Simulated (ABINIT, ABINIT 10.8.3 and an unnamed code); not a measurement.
**Do two plane-wave codes agree on CdTe (F-43m)?**

At matched settings, how closely do two programs agree for CdTe (F-43m)?

Main program and level: ABINIT 10.8.3 and the unnamed code; PBE and many-body steps on it, plane waves.

## (1) The starting structure

It takes space group F-43m (No. 216, cubic). Conventional cell: a = 6.480 Å, b = 6.480 Å, c = 6.480 Å, α = 90.00°, β = 90.00°, γ = 90.00°. Cd has 4 Te at 2.81 Å nearest. Nearest to Te lie 4 Cd at 2.81 Å. Farther neighbours and most contacts between anions are not listed.

The cell and positions come from the Crystallography Open Database and are kept as given unless a step says otherwise. Spin-orbit coupling is left out unless a step names it.

## (2) Empty states on the mesh, 4×4×4 mesh, 694 bands

This step: ABINIT 10.8.3; DFT, PBE, plane waves, norm-conserving pseudopotentials.

The sums over transitions need many empty states on a uniform mesh; this step solves for them.

File run.abi:

```
acell 3*1.0 Angstrom
rprim 
  0.000000000000 3.240000000000 3.240000000000
  3.240000000000 0.000000000000 3.240000000000
  3.240000000000 3.240000000000 0.000000000000
ntypat 2
znucl 48 52
natom 2
typat 1 2
xred 
  0.000000000000 0.000000000000 0.000000000000
  0.250000000000 0.250000000000 0.250000000000
pp_dirpath "pseudos"
pseudos "Cd.upf, Te.upf"
ecut 47
ngkpt 4 4 4
nshiftk 1
shiftk 0 0 0
kptopt 1
chksymbreak 0
iscf -2
irdden 1
istwfk *1
nband 694
nbdbuf 62
tolwfr 1e-09
nstep 60
prtvol 0
indata_prefix "in"
outdata_prefix "out"
tmpdata_prefix "tmp"
```

Run with:

```
$ OMP_NUM_THREADS=1 mpirun -n 8 abinit run.abi > log
```

Numbers of over 12 decimals in the logs are rounded to 6 here.

What it wrote:

```text
.Version 10.8.3 of ABINIT. v10.8.2 released Aug 2026.

 Symmetries : space group F-4 3 m (#216); Bravais cF (face-center cubic)
[... echo of the input left out ...]
== DATASET  1 ==================================================================
-   mpi_nproc: 8, omp_nthreads: 1 (-1 if OMP is not activated)

--- !DatasetInfo
iteration_state: {dtset: 1, }
dimensions: {natom: 2, nkpt: 8, mband: 694, nsppol: 1, nspinor: 1, nspden: 1, mpw: 7120, }
cutoff_energies: {ecut:  47.0, pawecutdg:  -1.0, }
[...]
9.56038    9.56819    9.56846    9.56898    9.57715    9.57767    9.57895    9.58499
   9.58732    9.60717    9.60827    9.61264    9.63958    9.64062    9.64321    9.64627
   9.65913    9.66479    9.66995    9.67269    9.68056    9.68889
 prteigrs : prtvol=0 or 1, do not print more k-points.

== END DATASET(S) ==============================================================
================================================================================

 -outvars: echo values of variables after computation  --------
            nband         694
             nkpt           8
          spgroup         216
 [... the other variables as echoed above ...]

 Calculation completed.
```

Numbers from this step:

| Item | Value |
| --- | --- |
| gap | 0.7704 eV |
| k of the valence top | 0, 0, 0 |
| k of the conduction bottom | 0, 0, 0 |
| least direct gap | 0.7704 eV |
| k points computed | 8 |
| lowest point of the top converged band, above the valence top | 238.0583 eV |

On this mesh the gap is 0.770 eV.

The density comes from a self-consistent run that is not shown.

## (3) Screening, 4×4×4 mesh, 271 bands, screening to 212.2 eV

The RPA dielectric matrix is built and inverted for each q.

This step: RPA screening on PBE, plane waves, norm-conserving pseudopotentials.

Edit run.abi of step 2 so:

```diff
@@ -20,10 +20,11 @@
 chksymbreak 0
-iscf -2
-irdden 1
 istwfk *1
-nband 694
-nbdbuf 62
-tolwfr 1e-09
-nstep 60
-prtvol 0
+occopt 1
+irdwfk 1
+optdriver 3
+nband 271
+ecuteps 7.8
+inclvkb 2
+awtr 1
+symchi 1
 indata_prefix "in"
```

What it wrote:

```text
.Version 10.8.3 of ABINIT. v10.8.2 released Aug 2026.

 Symmetries : space group F-4 3 m (#216); Bravais cF (face-center cubic)
[... echo of the input left out ...]
== DATASET  1 ==================================================================
-   mpi_nproc: 8, omp_nthreads: 1 (-1 if OMP is not activated)

--- !DatasetInfo
iteration_state: {dtset: 1, }
dimensions: {natom: 2, nkpt: 8, mband: 271, nsppol: 1, nspinor: 1, nspden: 1, mpw: 7120, }
cutoff_energies: {ecut:  47.0, pawecutdg:  -1.0, }
electrons: {nelect:   4.40000000E+01, charge:   0.00000000E+00, occopt:   1.00000000E+00, tsmear:   1.00000000E-02, }

 SCREENING: Calculation of the susceptibility and dielectric matrices

 Based on a program developped by R.W. Godby, V. Olevano, G. Onida, and L. Reining.
 Incorporated in ABINIT by V. Olevano, G.-M. Rignanese, and M. Torrent.
.Using double precision arithmetic ; gwpc =  8

[... cell and pseudopotentials left out ...]
--------------------------------------------------------------------------------

 ==== K-mesh for the wavefunctions ====
 Number of points in the irreducible wedge :     8
[... list of points left out ...]
 Together with 24 symmetry operations and time-reversal symmetry
 yields    64 points in the full Brillouin Zone.

 ==== Q-mesh for the screening function ====
 Number of points in the irreducible wedge :     8
[... list of points left out ...]
 Together with 24 symmetry operations and time-reversal symmetry
 yields    64 points in the full Brillouin Zone.

 setmesh: FFT mesh size selected  =    40x   40x   40
          total number of points  =        64000

 vcoul_init : cutoff-mode = AUXILIARY_FUNCTION
 q-points for optical limit:   1
     1)      0.000010    0.000020    0.000030

- screening: taking advantage of time-reversal symmetry
- Maximum band index for partially occupied states nbvw = 22
- Remaining bands to be divided among processors   nbcw = 249
- Number of bands treated by each node ~31

 Number of electrons calculated from density =   44.0000; Expected =   44.0000
 average of density, n =  0.095850
 r_s =    1.3555
 omega_plasma =   29.8642 [eV]

 calculating chi0 at frequencies [eV] :
  1    0.000000E+00    0.000000E+00
  2    0.000000E+00    2.986422E+01

--------------------------------------------------------------------------------
  q-point number  1        q = ( 0.000000, 0.000000, 0.000000) [r.l.u.]
--------------------------------------------------------------------------------
[... chi0 elements left out ...]
 For q-point:  0.000010 0.000020 0.000030
  dielectric constant =  25.8078
  dielectric constant without local fields =  27.0572

  Average fulfillment of the sum rule on Im[epsilon] for q-point    1 :     75.61  [%]
[... wings left out ...]
  q-point number  2        q = ( 0.250000, 0.000000, 0.000000) [r.l.u.]
--------------------------------------------------------------------------------
[... chi0 elements left out ...]
  Average fulfillment of the sum rule on Im[epsilon] for q-point    2 :     82.59  [%]

 [... 6 further q-points ...]
```

Numbers from this step:

```yaml
eps_infinity_with_local_fields_on_this_mesh_along_the_program_s_q_direction: 25.81
the_same_without_local_fields: 27.06
plasma_frequency: 29.86 eV
plane_waves_in_the_screening_matrix: 531
```

Local fields lower ε∞ by 5 %.

## (4) ABINIT, norm-conserving, Godby-Needs plasmon pole

The self-energy is evaluated for the states that the input lists, and the levels follow from it, in one-shot runs by the linearised quasiparticle equation.

This step: G0W0 on PBE, plane waves, norm-conserving pseudopotentials.

Edit run.abi of step 3 so:

```diff
@@ -23,8 +23,15 @@
 irdwfk 1
-optdriver 3
+optdriver 4
 nband 271
+gwcalctyp 0
+ecutsigx 47
+symsigma 1
+nkptgw 1
+kptgw 
+  0.0000000000 0.0000000000 0.0000000000
+bdgw 
+  20 26
 ecuteps 7.8
-inclvkb 2
-awtr 1
-symchi 1
+irdscr 1
+ppmodel 1
 indata_prefix "in"
```

What it wrote:

```text
.Version 10.8.3 of ABINIT. v10.8.2 released Aug 2026.

 Symmetries : space group F-4 3 m (#216); Bravais cF (face-center cubic)
[... echo of the input left out ...]
== DATASET  1 ==================================================================
-   mpi_nproc: 8, omp_nthreads: 1 (-1 if OMP is not activated)

--- !DatasetInfo
iteration_state: {dtset: 1, }
dimensions: {natom: 2, nkpt: 8, mband: 271, nsppol: 1, nspinor: 1, nspden: 1, mpw: 7120, }
cutoff_energies: {ecut:  47.0, pawecutdg:  -1.0, }
electrons: {nelect:   4.40000000E+01, charge:   0.00000000E+00, occopt:   1.00000000E+00, tsmear:   1.00000000E-02, }

 SIGMA: Calculation of the GW corrections

 Based on a program developped by R.W. Godby, V. Olevano, G. Onida, and L. Reining.
 Incorporated in ABINIT by V. Olevano, G.-M. Rignanese, and M. Torrent.
.Using double precision arithmetic ; gwpc =  8

[... cell and pseudopotentials left out ...]
--------------------------------------------------------------------------------

 ==== K-mesh for the wavefunctions ====
 Number of points in the irreducible wedge :     8
[... list of points left out ...]
 Together with 24 symmetry operations and time-reversal symmetry
 yields    64 points in the full Brillouin Zone.

 ==== Q-mesh for screening function ====
 Number of points in the irreducible wedge :     8
[... list of points left out ...]
 Together with 24 symmetry operations and time-reversal symmetry
 yields    64 points in the full Brillouin Zone.

 vcoul_init : cutoff-mode = AUXILIARY_FUNCTION
 q-points for optical limit:   1
     1)      0.000010    0.000020    0.000030
 setmesh: FFT mesh size selected  =    54x   54x   54
          total number of points  =       157464

 Number of electrons calculated from density =   44.0000; Expected =   44.0000
 average of density, n =  0.095850
 r_s =    1.3555
 omega_plasma =   29.8642 [eV]

 === KS Band Gaps ===
  >>>> For spin  1
   Minimum direct gap =   0.7703 [eV], located at k-point      :   0.0000  0.0000  0.0000
   Fundamental gap    =   0.7703 [eV], Top of valence bands at :   0.0000  0.0000  0.0000
                                       Bottom of conduction at :   0.0000  0.0000  0.0000
 SIGMA fundamental parameters:
 PLASMON POLE MODEL  1
 number of plane-waves for SigmaX                 7119
 number of plane-waves for SigmaC and W            531
 number of plane-waves for wavefunctions          7119
 number of bands                                   271
 number of independent spin polarizations            1
 number of spinorial components                      1
 number of k-points in IBZ                           8
 number of q-points in IBZ                           8
 number of symmetry operations                      24
 number of k-points in BZ                           64
 number of q-points in BZ                           64
 number of frequencies for dSigma/dE                 9
 frequency step for dSigma/dE [eV]                0.25
 number of omega for Sigma on real axis              0
 max omega for Sigma on real axis  [eV]           0.00
 zcut for avoiding poles [eV]                     0.10

 EPSILON^-1 parameters (SCR file):
 dimension of the eps^-1 matrix on file            531
 dimension of the eps^-1 matrix used               531
 number of plane-waves for wavefunctions          7119
 number of bands                                   271
 number of q-points in IBZ                           8
 number of frequencies                               2
 number of real frequencies                          1
 number of imag frequencies                          1

 matrix elements of self-energy operator (all in [eV])

 Perturbative Calculation

--- !SelfEnergy_ee
iteration_state: {dtset: 1, }
kpoint     : [   0.000,    0.000,    0.000, ]
spin       : 1
KS_gap     :    0.770
QP_gap     :    1.548
Delta_QP_KS:    0.777
data: !SigmaeeData |
     Band     E0 <VxcDFT>   SigX SigC(E0)      Z dSigC/dE  Sig(E)    E-E0       E
       20   5.394 -14.421 -16.441   1.149   0.798  -0.253 -15.116  -0.695   4.699
       21   5.394 -14.421 -16.441   1.149   0.798  -0.253 -15.116  -0.695   4.699
       22   5.394 -14.421 -16.441   1.149   0.798  -0.253 -15.116  -0.695   4.699
       23   6.164 -11.984  -8.100  -3.782   0.811  -0.234 -11.901   0.082   6.246
       24  10.016 -10.133  -5.910  -4.186   0.803  -0.245 -10.103   0.030  10.046
       25  10.016 -10.133  -5.910  -4.186   0.803  -0.245 -10.103   0.030  10.046
       26  10.016 -10.133  -5.910  -4.186   0.803  -0.245 -10.103   0.030  10.046

== END DATASET(S) ==============================================================
================================================================================

 -outvars: echo values of variables after computation  --------
           etotal      0.0000000000E+00
            nband         271
             nkpt           8
          spgroup         216
 [... the other variables as echoed above ...]

 Calculation completed.
```

This step gave:

```yaml
g0w0_gap_on_the_points_computed: 1.547 eV
starting_gap_on_the_mesh: 0.7704 eV
k_of_the_valence_top: 0, 0, 0
k_of_the_conduction_bottom: 0, 0, 0
z_at_the_valence_top: 0.798
z_at_the_conduction_bottom: 0.811
least_direct_g0w0_gap_on_the_computed_points: 1.547 eV
```

The gap on the mesh goes from 0.77 eV to 1.55 eV, a correction of +0.78 eV.

## (5) the unnamed code, norm-conserving, Godby-Needs plasmon pole

This step: unnamed code; G0W0 on PBE, plane waves, norm-conserving pseudopotentials.

Now the one-shot GW correction: screening in the RPA, then the self-energy of the levels asked for.

File input.yaml:

```yaml
crystal:
  lattice:
    - [0.0, 3.24, 3.24]
    - [3.24, 0.0, 3.24]
    - [3.24, 3.24, 0.0]
  atoms:
    - { symbol: Cd, position: [0.0, 0.0, 0.0] }
    - { symbol: Te, position: [0.25, 0.25, 0.25] }
kpoints:
  mp_grid: { grid: [4, 4, 4] }
hamiltonian:
  xc: pbe
  pseudopotentials: { kind: nc, accuracy: stringent }
scf:
  occupations: { method: fixed }
gw:
  n_empty_bands: 249
  ecut_chi: 212.25
  qp_bands: [v2, c2]
  qp_kpoints: [[0.0, 0.0, 0.0]]
  screening: { model: godby_needs }
  pair_densities: pseudo
  plasmon_pole_fit_frequency: 29.8642
basis:
  ecutwfc: 1278.94
```

Run with:

```
$ dft run input.yaml --threads 8 --pin off --max-ram 14745MiB --backend cpu --events-out ev --progress --plain --runs-dir out
```

What it wrote:

```text
Warning: basis.ecutwfc = 1278.94 eV is below the records' recommended 1632.683175 eV, and the density's cutoff is lower with it unless basis.ecutrho_ratio is high enough to keep the records' density cutoff: compare with a run at a higher cutoff
Engine: dft, aarch64-unknown-linux-gnu
Pseudopotentials: kind: nc
Pseudopotential: Cd, nc, valence charge 20, recommended cutoff 1632.683175 eV (normal), Cd.nc.paw (PseudoDojo's, or run here from an input of PseudoDojo's; its table is named by hamiltonian.pseudopotentials.accuracy)
Pseudopotential: Te, nc, valence charge 24, recommended cutoff 1450 eV (normal), Te.nc.paw (PseudoDojo's, or run here from an input of PseudoDojo's; its table is named by hamiltonian.pseudopotentials.accuracy)
Functional definition: PBE
  parameter kappa = 0.804
  parameter beta = 0.066725
  exchange = pbe_x(kappa = kappa, mu = beta*pi^2/3)
  correlation = pbe_c(beta = beta)
Crystal: 2 atoms, lattice volume = 68.024 Å³
Basis set: ecut = 1278.94 eV, 7119 PW (Γ)
Bands: 27, of which v1, the nominal top of the filled ones, is band 22 counted from 1 (21 counted from 0)
Symmetry: 24 space group operations
Space group: F-43m (ITA 216), of the structure as read, at distance tolerance 4.1e-5 Å
k-points: 8 of 64 (time reversal used)
Non-local potential: Cd, projectors of the file, l = 0: 2, l = 1: 2, l = 2: 2
Non-local potential: Te, projectors of the file, l = 0: 2, l = 1: 2, l = 2: 2, l = 3: 2
Initial density: superposition of atomic densities (chi_scale 0.1, normalization cell, long waves kept (reshape's long-wave potential 0.00 eV rms))
Initial wavefunctions: pseudopotential atomic-orbital guess
Functional: x = pbe(κ = 0.804, μ = 0.219515), c = pbe(β = 0.066725)
SCF iter   1: F=—  HF=-12400.173981 eV  |F-HF|=—  |Δ(HF+E_count)|=         —  Δρ=3.44e-2  dr2=5.51e-1  ethr=3.10e-3  ⟨swp⟩=5.5  Hψ=786  notcnv=0  defer=19
preconditioner: auto → none  [insulator: Δε(μ)=0.656 eV  Ē_g=12.378 eV  n_scr=14 (ndim 8)  ℏωp=19.1 eV  f_vac=0.210  ε∞_Penn≈3.4]
SCF iter   2: F=—  HF=-12400.023225 eV  |F-HF|=—  |Δ(HF+E_count)|=   1.51e-1  Δρ=1.22e-2  dr2=7.59e-2  ethr=1.25e-3  ⟨swp⟩=3.0  Hψ=457  notcnv=0  defer=20
SCF iter   3: F=—  HF=-12400.007941 eV  |F-HF|=—  |Δ(HF+E_count)|=   1.53e-2  Δρ=6.12e-3  dr2=1.37e-2  ethr=1.72e-4  ⟨swp⟩=3.0  Hψ=429  notcnv=0  defer=20
SCF iter   4: F=—  HF=-12400.007355 eV  |F-HF|=—  |Δ(HF+E_count)|=   5.86e-4  Δρ=2.50e-3  dr2=2.76e-3  ethr=3.11e-5  ⟨swp⟩=2.0  Hψ=372  notcnv=0  defer=20
SCF iter   5: F=—  HF=-12400.006915 eV  |F-HF|=—  |Δ(HF+E_count)|=   4.40e-4  Δρ=5.91e-4  dr2=1.25e-4  ethr=6.27e-6  ⟨swp⟩=2.5  Hψ=352  notcnv=0  defer=20
SCF iter   6: F=—  HF=-12400.006933 eV  |F-HF|=—  |Δ(HF+E_count)|=   1.83e-5  Δρ=1.12e-4  dr2=3.36e-6  ethr=2.84e-7  ⟨swp⟩=2.0  Hψ=372  notcnv=0  defer=20
SCF iter   7: F=-12400.006936 eV  HF=-12400.006936 eV  |F-HF|=5.30e-9  |Δ(HF+E_count)|=   2.59e-6  Δρ=1.07e-5  dr2=3.16e-8  ethr=2.27e-10  ⟨swp⟩=12.5  Hψ=1398  notcnv=0
SCF 1 converged in 7 iterations: F = -12400.006936 eV  dr2 = 3.16e-8
NSCF: frozen V_eff on 8 k-points
G₀W₀ screening: q 1/8
[... further progress lines ...]
NSCF: frozen V_eff on 1 k-points
SCF converged after 7 iterations
Free energy (F): -12400.006936 eV
Harris-Foulkes:  -12400.006936 eV  (|F-HF|=5.30e-9)
Internal energy: -12400.006936 eV  (E = F + TS)
E sigma→0 (E₀):  -12400.006936 eV
Fermi energy:    8.296294 eV
--- Per-component energies (eV) ---
  E_band       = -1663.914233
  E_kinetic    = 4258.041731
  E_local      = -13714.894811  (includes V_loc(G=0)·N_el)
  E_nonlocal   = -108.871041
  E_hartree    = 4635.418409
  E_xc         = -1642.418119
  E_vxc        = -1369.016837  (∫ρ·V_xc dr)
  E_ewald      = -5827.283104
  E_smearing   = -0.000000  (= −TS)
  E_closure    = 0.000000  (closes the sum)
  Σ components = -12400.006936   (vs F -12400.006936, Δ=0.00e0)
--- Band table (eV; the first three rows and the last of 8) ---
  k-point 0: bands = [... 18 lower, 0.2419, 8.2963, 8.2963, 8.2963, 9.0558, 12.9010, 12.9010, 12.9010, ... 1 higher]
  k-point 1: bands = [... 18 lower, 0.2416, 5.5672, 7.8675, 7.8675, 10.2783, 13.4524, 13.4524, 13.6608, ... 1 higher]
  k-point 2: bands = [... 18 lower, 0.5991, 3.8682, 7.5208, 7.5208, 10.1077, 13.4921, 13.4921, 15.3619, ... 1 higher]
  k-point 7: bands = [... 18 lower, 0.8216, 4.1053, 5.9732, 6.0990, 12.5459, 12.9780, 13.8552, 14.6102, ... 1 higher]
--- G₀W₀: ω_p = 29.8642 eV, 64 q-points, 249 empty bands' worth ---
  eigenvalues of the whole cell's RPA ε∞ on this k-mesh (on a slab, of 1 + 4πα/V) = 26.2124, 26.2124, 26.2124; static W/v taken at q = 0 is 0.038150
  GN-PPA: 3726904/14759941 pairs with Re ω̃² < 0 across q-mesh
    ik  band        ε_KS         Σx   Σc(E_QP)       V_xc       Z   E_QP_lin       E_QP  E_QP is
     0    21      8.2963   -16.5233     1.4175   -14.4066  0.7953     7.5945     7.5972  root
     0    22      8.2963   -16.5233     1.4175   -14.4066  0.7953     7.5945     7.5972  root
     0    23      9.0558    -8.1166    -3.8794   -11.9987  0.8102     9.0585     9.0585  root
     0    24     12.9010    -5.9177    -4.2081   -10.1367  0.8197    12.9119    12.9119  root
```

It took 69 s on 8 threads; peak memory 3.7 GiB.

This step gave:

```yaml
g0w0_gap_on_the_points_computed: 1.461 eV
starting_gap_on_the_mesh: 0.7595 eV
z_at_the_valence_top: 0.7953
z_at_the_conduction_bottom: 0.8102
k_of_the_valence_top: 0, 0, 0
k_of_the_conduction_bottom: 0, 0, 0
gap_by_the_linearised_equation: 1.464 eV
```

Against G0W0 in ABINIT (4×4×4 mesh, 271 bands, screening to 212.2 eV, Godby-Needs plasmon pole), the gap moves by −0.086 eV.

(Part 1 of 2 ends here.)

[Paths, hosts, dates, memory and timing lines, banners, echoed tables and standing remarks are left out of the program output.]

[Logs are printed without paths, hosts, clocks, repeated set-up lines and the standing remarks that a program may print on its own settings, such as how far it seeks lower states.]

[Runs of the session that timed out or met a known fault of the program may be left out.]

[Hosts, paths, dates, database ids (printed as entryN), source tags and the programs' standing remarks are cut or masked in the printed files.]

[G0W0 gaps are taken among the corrected bands and points alone; a level outside them can change the order at an edge.]

[Where the unnamed code stands beside ABINIT at settings called matched, ABINIT's density can come from a denser mesh and the files from another edition; pairs whose starting gaps differed by over 0.03 eV were left out, so agreement reads better than it is.]
